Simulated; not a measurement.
**One crystal, many levels of theory: Ge3N4 (Fd-3m)**

What gap does each level of theory give for Ge3N4 (Fd-3m), and in what time?

Method: density functionals, hybrids and G0W0, plane waves, PAW.

**1. Starting point**

The structure is cubic, space group Fd-3m (No. 227). Conventional cell: a = 8.309 Å, b = 8.309 Å, c = 8.309 Å, α = 90.00°, β = 90.00°, γ = 90.00°. Nearest to Ge lie 6 N at 2.01 Å. Ge has 4 N at 1.92 Å nearest. Nearest to N lie 4 Ge at 1.92 to 2.01 Å. Farther neighbours and most contacts between anions are not listed.

The cell and positions come from the Crystallography Open Database and are kept as given unless a step says otherwise. This is not the form that Ge3N4 usually takes at ambient conditions.

The logs state that the PAW files were generated under PBE.

**2. LDA on the 6×6×6 mesh**

This step: DFT, LDA, plane waves, PAW; PAW set soft_1.

File input.yaml:

```yaml
crystal:
  lattice:
    - [0.0, 4.15455, 4.15455]
    - [4.15455, 0.0, 4.15455]
    - [4.15455, 4.15455, 0.0]
  atoms:
    - { symbol: Ge, position: [0.625, 0.625, 0.625] }
    - { symbol: Ge, position: [0.125, 0.625, 0.625] }
    - { symbol: Ge, position: [0.625, 0.625, 0.125] }
    - { symbol: Ge, position: [0.625, 0.125, 0.625] }
    - { symbol: Ge, position: [0.0, 0.0, 0.0] }
    - { symbol: Ge, position: [0.25, 0.25, 0.25] }
    - { symbol: "N", position: [0.3832, 0.3832, 0.3832] }
    - { symbol: "N", position: [0.3996, 0.8668, 0.8668] }
    - { symbol: "N", position: [0.3832, 0.3832, 0.8504] }
    - { symbol: "N", position: [0.8668, 0.3996, 0.8668] }
    - { symbol: "N", position: [0.8504, 0.3832, 0.3832] }
    - { symbol: "N", position: [0.8668, 0.8668, 0.8668] }
    - { symbol: "N", position: [0.3832, 0.8504, 0.3832] }
    - { symbol: "N", position: [0.8668, 0.8668, 0.3996] }
kpoints:
  mp_grid: { grid: [6, 6, 6] }
  band_path:
    path:
      - [0.0, 0.0, 0.0]
      - [0.5, 0.0, 0.5]
      - [0.625, 0.25, 0.625]
      - [0.375, 0.375, 0.75]
      - [0.5, 0.5, 0.5]
      - [0.5, 0.25, 0.75]
      - [0.3, 0.3, 0.6]
    npoints: 1
hamiltonian:
  xc: lda
  pseudopotentials: { kind: paw, paw: { folder: soft_1 }, xc_functional: pbe }
scf:
  occupations: { method: fixed }
  n_extra_bands: 8
output:
  eigenvalues: true
```

Run with:

```console
$ dft run input.yaml --threads 2 --pin off --max-ram 73728MiB --backend cuda --events-out ev --progress --plain --runs-dir out --devices 1 --max-vram 13GiB
```

Numbers of over 12 decimals in the logs are rounded to 6 here.

Output:

```text
scf.n_extra_bands = 8 over 62 filled bands (N_el = 124.0): the run solves 70 bands
GPUs: using 1 of 1 available (devices: 1).
Engine: dft, x86_64-unknown-linux-gnu
Pseudopotentials: kind: paw
Pseudopotential: Ge, paw, valence charge 14, recommended cutoff 420 eV (normal), soft_1/Ge.paw
Pseudopotential: N, paw, valence charge 5, recommended cutoff 420 eV (normal), soft_1/N.paw
Functional definition: SPW92
  exchange = slater_x
  correlation = pw_c
device memory: the entry about to start is reckoned to put 3.3 GiB on a device that reports 66.4 GiB free (of which the cap on the GPU budget leaves the run 13.0 GiB)
GPU FFT provider: cuFFT
GPU libraries: cuBLAS 13.8.2, cuFFT 12.4.0, cuSOLVER 12.3.4
Crystal: 14 atoms, lattice volume = 143.417 Å³
Basis set: ecut = 420 eV, 2741 PW (Γ)
Bands: 70, of which v1, the nominal top of the filled ones, is band 62 counted from 1 (61 counted from 0)
Symmetry: 48 space group operations
Space group: Fd-3m (ITA 227), of the structure as read, at distance tolerance 5.2e-5 Å
k-points: 16 of 216
Non-local potential: Ge, projectors of the file, l = 0: 2, l = 1: 2, l = 2: 3, l = 3: 1
Non-local potential: N, projectors of the file, l = 0: 2, l = 1: 2, l = 2: 1
PAW form: soft (Blöchl's): semilocal exchange-correlation on the pseudo side does not see the compensation charge
PAW frozen core: Ge, regenerated for the run's functional, and the local potential with it (the file was generated under x = pbe(κ = 0.804, μ = 0.219515), c = pbe(β = 0.066725))
PAW frozen core: N, regenerated for the run's functional, and the local potential with it (the file was generated under x = pbe(κ = 0.804, μ = 0.219515), c = pbe(β = 0.066725))
PAW one-centre angular grid: Ge, 590 points (default); XC on 64 Gauss nodes
PAW one-centre angular grid: N, 110 points (default); XC on 64 Gauss nodes
Initial density: superposition of atomic densities (chi_scale 0.1, normalization cell, long waves kept (reshape's long-wave potential 0.00 eV rms))
Initial wavefunctions: pseudopotential atomic-orbital guess
GPU buffer pool allocated for 64000 grid points (all kernels)
GPU transforms: local potential and band sums: pruned to the plane-wave sphere, on 40×40×40
Functional: x = slater, c = lda
SCF iter   1: F=—  HF=-28291.491421 eV  |F-HF|=—  |Δ(HF+E_count)|=         —  Δρ=1.10e-1  dr2=1.56e1  ethr=3.10e-3  ⟨swp⟩=5.0  Hψ=3755  notcnv=0  defer=82
preconditioner: auto → Resta (q_TF=auto, 2.663 Å⁻¹)  ε∞=4.0  [insulator: Δε(μ)=2.772 eV  Ē_g=20.060 eV  n_scr=58 (ndim 8)  ℏωp=34.5 eV  f_vac=0.000  ε∞_Penn≈4.0]
SCF iter   2: F=—  HF=-28287.217335 eV  |F-HF|=—  |Δ(HF+E_count)|=    4.27e0  Δρ=4.36e-2  dr2=1.47e0  ethr=3.10e-3  ⟨swp⟩=3.0  Hψ=1956  notcnv=0  defer=82
SCF iter   3: F=—  HF=-28286.875522 eV  |F-HF|=—  |Δ(HF+E_count)|=   3.42e-1  Δρ=1.83e-2  dr2=2.86e-1  ethr=1.18e-3  ⟨swp⟩=2.9  Hψ=1987  notcnv=0  defer=86
SCF iter   4: F=—  HF=-28286.796936 eV  |F-HF|=—  |Δ(HF+E_count)|=   7.86e-2  Δρ=2.57e-3  dr2=1.01e-2  ethr=2.31e-4  ⟨swp⟩=3.1  Hψ=2107  notcnv=0  defer=90
SCF iter   5: F=—  HF=-28286.788480 eV  |F-HF|=—  |Δ(HF+E_count)|=   8.46e-3  Δρ=1.36e-3  dr2=2.12e-3  ethr=8.17e-6  ⟨swp⟩=2.3  Hψ=2112  notcnv=0  defer=91
SCF iter   6: F=—  HF=-28286.788639 eV  |F-HF|=—  |Δ(HF+E_count)|=   1.59e-4  Δρ=1.95e-4  dr2=5.11e-5  ethr=1.71e-6  ⟨swp⟩=2.7  Hψ=2098  notcnv=0  defer=91
SCF iter   7: F=—  HF=-28286.788747 eV  |F-HF|=—  |Δ(HF+E_count)|=   1.08e-4  Δρ=3.54e-5  dr2=1.49e-6  ethr=4.12e-8  ⟨swp⟩=2.0  Hψ=1879  notcnv=0  defer=56
SCF iter   8: F=—  HF=-28286.788747 eV  |F-HF|=—  |Δ(HF+E_count)|=   4.60e-8  Δρ=1.92e-5  dr2=5.44e-7  ethr=1.20e-9  ⟨swp⟩=2.0  Hψ=2069  notcnv=0  defer=57
SCF iter   9: F=-28286.788746 eV  HF=-28286.788746 eV  |F-HF|=4.69e-9  |Δ(HF+E_count)|=   6.87e-7  Δρ=4.57e-6  dr2=2.00e-8  ethr=8.06e-11  ⟨swp⟩=9.6  Hψ=4507  notcnv=0
SCF 1 converged in 9 iterations: F = -28286.788746 eV  dr2 = 2.00e-8
[...]
device memory: the entry about to start is reckoned to put 2.3 GiB on a device that reports 60.3 GiB free (of which the cap on the GPU budget leaves the run 13.0 GiB)
NSCF: frozen V_eff on 7 k-points
SCF converged after 9 iterations
Free energy (F): -28286.788746 eV
Harris-Foulkes:  -28286.788746 eV  (|F-HF|=4.69e-9)
Internal energy: -28286.788746 eV  (E = F + TS)
E sigma→0 (E₀):  -28286.788746 eV
Fermi energy:    11.193533 eV
--- Per-component energies (eV) ---
  E_band       = -471.784548
  E_kinetic    = 1589.019176
  E_local      = -12664.932264  (includes V_loc(G=0)·N_el)
  E_nonlocal   = 1654.795935
  E_hartree    = 5976.599118
  E_xc         = -892.263689
  E_vxc        = -986.610597  (∫ρ·V_xc dr)
  E_paw        = -12601.397800  (= ΣΔE_a)
  E_vpaw       = -2017.253702  (= ΣTr[D̂ρ^β])
  E_aug_tail   = 0.006899  (compensation charges beyond the density's cutoff)
  E_ewald      = -11360.706431
  E_core_change = 12.090311  (= ΣΔE_core)
  E_smearing   = -0.000000  (= −TS)
  E_closure    = -0.000000  (closes the sum)
  Σ components = -28286.788746   (vs F -28286.788746, Δ=0.00e0)
--- Band table (eV; the first three rows and the last of 16) ---
  k-point 0: bands = [... 58 lower, 10.8984, 11.1935, 11.1935, 11.1935, 13.0945, 13.1715, 13.1715, 13.1715, ... 4 higher]
  k-point 1: bands = [... 58 lower, 10.7497, 11.0668, 11.0984, 11.0984, 13.4266, 13.6441, 13.6441, 13.8827, ... 4 higher]
  k-point 2: bands = [... 58 lower, 10.5470, 10.7929, 11.1045, 11.1045, 14.0572, 14.7198, 14.7198, 14.8439, ... 4 higher]
  k-point 15: bands = [... 58 lower, 9.8877, 9.8877, 10.8719, 10.8719, 16.0387, 16.0387, 16.5517, 16.5517, ... 4 higher]
```

Run time: 6.5 s. Hardware: 1 × NVIDIA H100 80GB HBM3 (shared by 6 runs) with 2 threads of AMD EPYC 7R13 (Zen 3), shared host; peak memory 0.91 GiB.

Reading the cycles: dr2 is the Hartree energy of the density residual (eV), the measure of convergence; HF is the Harris–Foulkes estimate of the energy, which meets the free energy F at convergence.

This step gave:

| Quantity | Value |
| --- | --- |
| gap | 1.893 eV |
| valence top at | k = (0.300, 0.300, 0.600) |
| conduction bottom at | Γ |
| least direct gap | 1.901 eV |

Over mesh and listed points the gap is 1.893 eV, from k = (0.300, 0.300, 0.600) to k = Γ. The least direct gap found is 1.901 eV, at k = Γ. On the 6×6×6 mesh alone the same run gives 1.901 eV, so that mesh misses an edge of LDA: 1.901 − 1.893 = +0.008 eV.

**3. PBE on the 6×6×6 mesh**

Levels along a band path and on the mesh show where this functional puts the band edges.

This step: DFT, PBE, plane waves, PAW; PAW set soft_1.

input.yaml: that of step 2 with these lines changed.

```diff
@@ -24,15 +24,10 @@
     path:
-      - [0.0, 0.0, 0.0]
-      - [0.5, 0.0, 0.5]
-      - [0.625, 0.25, 0.625]
-      - [0.375, 0.375, 0.75]
-      - [0.5, 0.5, 0.5]
-      - [0.5, 0.25, 0.75]
-      - [0.3, 0.3, 0.6]
-    npoints: 1
+      - [[0.0, 0.0, 0.0], [0.5, 0.0, 0.5], [0.625, 0.25, 0.625]]
+      - [[0.375, 0.375, 0.75], [0.0, 0.0, 0.0], [0.5, 0.5, 0.5], [0.5, 0.25, 0.75], [0.5, 0.0, 0.5]]
+    npoints: 10
 hamiltonian:
-  xc: lda
-  pseudopotentials: { kind: paw, paw: { folder: soft_1 }, xc_functional: pbe }
+  xc: pbe
+  pseudopotentials: { kind: paw, paw: { folder: soft_1 } }
 scf:
-  occupations: { method: fixed }
+  occupations: { method: fermi_dirac, width: 0.02 }
   n_extra_bands: 8
@@ -40 +35,5 @@
   eigenvalues: true
+  write_density: true
+  write_potential: true
+  elf: true
+  volumetric_format: npy
```

Output:

```text
[...]
GPUs: using 1 of 1 available (devices: 1).
[...]
GPU FFT provider: cuFFT
GPU libraries: cuBLAS 13.8.2, cuFFT 12.4.0, cuSOLVER 12.3.4
Crystal: 14 atoms, lattice volume = 143.417 Å³
Basis set: ecut = 420 eV, 2741 PW (Γ)
Bands: 70, of which v1, the nominal top of the filled ones, is band 62 counted from 1 (61 counted from 0)
Symmetry: 48 space group operations
[...]
k-points: 16 of 216
[...]
GPU buffer pool allocated for 64000 grid points (all kernels)
[...]
SCF iter   1: F=—  HF=-28845.719384 eV  |F-HF|=—  |Δ(HF+E_count)|=         —  Δρ=1.20e-1  dr2=1.86e1  ethr=3.10e-3  ⟨swp⟩=6.7  Hψ=4229  notcnv=0
[...]
SCF iter   9: F=-28840.605565 eV  HF=-28840.605565 eV  |F-HF|=4.26e-8  |Δ(HF+E_count)|=   3.25e-7  Δρ=6.39e-6  dr2=3.88e-8  ethr=8.06e-11  ⟨swp⟩=10.6  Hψ=4236  notcnv=0
SCF 1 converged in 9 iterations: F = -28840.605565 eV  dr2 = 3.88e-8
[...]
NSCF: frozen V_eff on 62 k-points
SCF converged after 9 iterations
Free energy (F): -28840.605565 eV
[...]
Internal energy: -28840.605565 eV  (E = F + TS)
E sigma→0 (E₀):  -28840.605565 eV
Fermi energy:    12.507031 eV
[...]
--- Band table (eV; the first three rows and the last of 16) ---
  k-point 0: bands = [... 58 lower, 11.2263, 11.5258, 11.5258, 11.5258, 13.4212, 13.6667, 13.6667, 13.6667, ... 4 higher]
  k-point 1: bands = [... 58 lower, 11.0891, 11.4014, 11.4316, 11.4316, 13.8832, 14.1366, 14.1366, 14.2705, ... 4 higher]
  k-point 2: bands = [... 58 lower, 10.8928, 11.1318, 11.4384, 11.4384, 14.5109, 15.2111, 15.2111, 15.2512, ... 4 higher]
  k-point 15: bands = [... 58 lower, 10.2374, 10.2374, 11.2096, 11.2096, 16.4826, 16.4826, 17.0365, 17.0365, ... 4 higher]
```

Elapsed: 10 s, on 1 × NVIDIA H100 80GB HBM3 (shared by 6 runs) with 2 threads; peak memory 0.94 GiB.

Numbers from this step:

- filled bands: 62
- gap: 1.886 eV
- valence top at: k = (0.300, 0.300, 0.600)
- conduction bottom at: Γ
- least direct gap: 1.895 eV

Over mesh and path the gap is 1.886 eV, from k = (0.300, 0.300, 0.600) to k = Γ. The least direct gap found is 1.895 eV, at k = Γ. On the 6×6×6 mesh alone the same run gives 1.895 eV, so that mesh misses an edge of PBE: 1.895 − 1.886 = +0.009 eV. PBE against LDA: 1.886 − 1.893 = −0.007 eV, with the same mesh, files and cutoff, and both edges at the same k points.

**4. PBE+SOC on the 6×6×6 mesh**

This run has two-component orbitals with spin-orbit coupling.

This step: DFT, PBE with spin-orbit coupling, plane waves, PAW; PAW set soft_1.

input.yaml, the sections that differ from step 3:

```yaml
kpoints:
  mp_grid: { grid: [6, 6, 6] }
  band_path:
    path:
      - [0.0, 0.0, 0.0]
      - [0.5, 0.0, 0.5]
      - [0.625, 0.25, 0.625]
      - [0.375, 0.375, 0.75]
      - [0.5, 0.5, 0.5]
      - [0.5, 0.25, 0.75]
      - [0.3, 0.3, 0.6]
    npoints: 1
hamiltonian:
  xc: pbe
  pseudopotentials: { kind: paw_fr, paw: { folder: soft_1 } }
scf:
  occupations: { method: fixed }
  n_extra_bands: 16
magnetization:
  noncollinear: true
  spin_orbit: true
# crystal, output: as in step 3
```

Output:

```text
[...]
GPUs: using 1 of 1 available (devices: 1).
[...]
non-collinear run that drives no moment, with spin-orbit: no starting moment large enough to seed its density (crystal.atoms[].spin), no starting occupations that ask for one, no magnetisation constraint and no magnetic field, so the semilocal B_xc is pinned to zero
[...]
GPU FFT provider: cuFFT
[...]
k-point 0: bands = [... 120 lower, 11.5269, 11.5269, 11.5269, 11.5269, 13.4213, 13.4213, 13.6429, 13.6429, ... 12 higher]
  k-point 1: bands = [... 120 lower, 11.4267, 11.4267, 11.4351, 11.4351, 13.8814, 13.8814, 14.1245, 14.1245, ... 12 higher]
  k-point 2: bands = [... 120 lower, 11.4338, 11.4338, 11.4415, 11.4415, 14.5096, 14.5096, 15.1964, 15.1964, ... 12 higher]
  k-point 15: bands = [... 120 lower, 11.2082, 11.2082, 11.2096, 11.2096, 16.4796, 16.4796, 16.4844, 16.4844, ... 12 higher]
[key lines of the parts left out:]
SCF converged after 9 iterations
Magnetization: |M| = 0.0000 μB,  M = (+0.0000, +0.0000, +0.0000) μB
Free energy (F): -28841.193037 eV
Fermi energy:    11.526915 eV
```

Wall time 7.2 s (1 × NVIDIA H100 80GB HBM3 (shared by 6 runs) with 2 threads); peak memory 1.2 GiB.

This step gave:

* gap: 1.887 eV
* valence top at: k = (0.300, 0.300, 0.600)
* conduction bottom at: Γ
* least direct gap: 1.894 eV

Over mesh and listed points the gap is 1.887 eV, from k = (0.300, 0.300, 0.600) to k = Γ. The least direct gap found is 1.894 eV, at k = Γ. On the 6×6×6 mesh alone the same run gives 1.894 eV, so that mesh misses an edge of PBE+SOC: 1.894 − 1.887 = +0.007 eV. PBE+SOC against PBE: 1.887 − 1.886 = +0.001 eV, with the same mesh, set of files (read in its fully relativistic form for the spin-orbit run) and cutoff, and both edges at the same k points. The spin-orbit run sees mesh and listed points alone, so its gap is an upper bound: the coupling can move an edge off these points, and the change over the zone, its sign included where it is small, is not known.

**5. HSE06 on the 4×4×4 mesh**

HSE06 mixes in a quarter of exact exchange at short range.

This step: DFT, HSE06, plane waves, PAW; PAW set soft_1.

input.yaml: that of step 4 with these lines changed.

```diff
@@ -21,3 +21,3 @@
 kpoints:
-  mp_grid: { grid: [6, 6, 6] }
+  mp_grid: { grid: [4, 4, 4] }
   band_path:
@@ -33,15 +33,8 @@
 hamiltonian:
-  xc: pbe
-  pseudopotentials: { kind: paw_fr, paw: { folder: soft_1 } }
+  xc: hse06
+  pseudopotentials: { kind: paw, paw: { folder: soft_1 } }
 scf:
   occupations: { method: fixed }
-  n_extra_bands: 16
-magnetization:
-  noncollinear: true
-  spin_orbit: true
+  n_extra_bands: 8
 output:
   eigenvalues: true
-  write_density: true
-  write_potential: true
-  elf: true
-  volumetric_format: npy
```

Output:

```text
[...]
GPUs: using 1 of 1 available (devices: 1).
[...]
davidson cushion auto → on  (no smearing: the cushion is to keep the highest requested band from converging to the state above it; pin scf.eigensolver.cushion to override)
[...]
GPU FFT provider: cuFFT
GPU libraries: cuBLAS 13.8.2, cuFFT 12.4.0, cuSOLVER 12.3.4
Crystal: 14 atoms, lattice volume = 143.417 Å³
Basis set: ecut = 420 eV, 2741 PW (Γ)
[...]
Fermi energy:    10.731167 eV
[...]
--- Band table (eV; the first three rows and the last of 8) ---
  k-point 0: bands = [... 58 lower, 10.3642, 10.6923, 10.6923, 10.6923, 13.9355, 14.0259, 14.0259, 14.0259, ... 4 higher]
  k-point 1: bands = [... 58 lower, 10.1181, 10.4154, 10.6125, 10.6125, 14.6248, 15.0584, 15.0584, 15.4756, ... 4 higher]
  k-point 2: bands = [... 58 lower, 10.0140, 10.0979, 10.6189, 10.6189, 15.5874, 15.7626, 16.8708, 16.8708, ... 4 higher]
  k-point 7: bands = [... 58 lower, 9.4794, 9.4794, 10.2782, 10.2782, 17.3450, 17.3450, 17.8974, 17.8974, ... 4 higher]
[key lines of the parts left out:]
Free energy (F): -28845.358368 eV
```

Elapsed: 56 s, on 1 × NVIDIA H100 80GB HBM3 (shared by 6 runs) with 2 threads; peak memory 1.6 GiB.

Numbers from this step:

| Quantity | Value |
| --- | --- |
| gap | 3.203 eV |
| valence top at | k = (0.300, 0.300, 0.600) |
| conduction bottom at | Γ |
| least direct gap | 3.243 eV |
| exact-exchange fraction | 0.25 |

Over mesh and listed points the gap is 3.203 eV, from k = (0.300, 0.300, 0.600) to k = Γ. The least direct gap found is 3.243 eV, at k = Γ. HSE06 against PBE: 3.203 − 1.886 = +1.317 eV. The runs also differ in mesh (6×6×6 and 4×4×4), so how much of this comes from the functional alone is not known.

**6. PBE0 on the 4×4×4 mesh**

PBE0 mixes in a quarter of exact exchange at all distances.

This step: DFT, PBE0, plane waves, PAW; PAW set soft_1.

input.yaml: that of step 5 with these lines changed.

```diff
@@ -33,3 +33,3 @@
 hamiltonian:
-  xc: hse06
+  xc: pbe0
   pseudopotentials: { kind: paw, paw: { folder: soft_1 } }
```

Output:

```text
[...]
GPUs: using 1 of 1 available (devices: 1).
[...]
GPU FFT provider: cuFFT
GPU libraries: cuBLAS 13.8.2, cuFFT 12.4.0, cuSOLVER 12.3.4
Crystal: 14 atoms, lattice volume = 143.417 Å³
Basis set: ecut = 420 eV, 2741 PW (Γ)
Bands: 70, of which v1, the nominal top of the filled ones, is band 62 counted from 1 (61 counted from 0)
Symmetry: 48 space group operations
[...]
k-points: 8 of 64
[...]
Fermi energy:    10.353256 eV
[...]
--- Band table (eV; the first three rows and the last of 8) ---
  k-point 0: bands = [... 58 lower, 9.9848, 10.3112, 10.3112, 10.3112, 14.2569, 14.3661, 14.3661, 14.3661, ... 4 higher]
  k-point 1: bands = [... 58 lower, 9.7373, 10.0327, 10.2333, 10.2333, 14.9685, 15.4101, 15.4101, 15.8247, ... 4 higher]
  k-point 2: bands = [... 58 lower, 9.6325, 9.7140, 10.2384, 10.2384, 15.9380, 16.1201, 17.2392, 17.2392, ... 4 higher]
  k-point 7: bands = [... 58 lower, 9.0887, 9.0887, 9.8945, 9.8945, 17.7230, 17.7230, 18.2719, 18.2719, ... 4 higher]
[key lines of the parts left out:]
Free energy (F): -28845.867224 eV
```

Wall time 59 s (1 × NVIDIA H100 80GB HBM3 (shared by 6 runs) with 2 threads); peak memory 1.6 GiB.

Numbers from this step:

- gap: 3.904 eV
- valence top at: k = (0.000, 0.250, -0.250)
- conduction bottom at: Γ
- least direct gap: 3.946 eV
- exact-exchange fraction: 0.25

Over mesh and listed points the gap is 3.904 eV, from k = (0.000, 0.250, -0.250) to k = Γ. The least direct gap found is 3.946 eV, at k = Γ. PBE0 against HSE06: 3.904 − 3.203 = +0.701 eV. Mesh, set of files and cutoff are the same, but the valence top lies at another k point, so this need not be the shift of one pair of states.

(Part 1 of 2 ends here.)

[Paths, hosts, dates, memory and timing lines, banners, echoed tables and standing remarks are left out of the program output.]

[Logs are printed without paths, hosts, clocks, repeated set-up lines and the standing remarks that a program may print on its own settings, such as how far it seeks lower states.]

[Runs of the session that timed out or met a known fault of the program may be left out.]

[Cells called generated may have been cut or substituted from an entry of the Crystallography Open Database or the Materials Project.]

[Hosts, paths, dates, database ids (printed as entryN), source tags and the programs' standing remarks are cut or masked in the printed files.]

[Where an RPA ε∞ is given, it is that of the G0W0 mesh and is not shown converged in it. Names of k-points follow the symmetry that the program found, which can be lower than the space group named. Band edges on a path are those of the sampled points; other points can move an edge, and change direct to indirect where valleys lie close.]

[Hybrid gaps are those of their k-mesh and are not shown converged in it.]
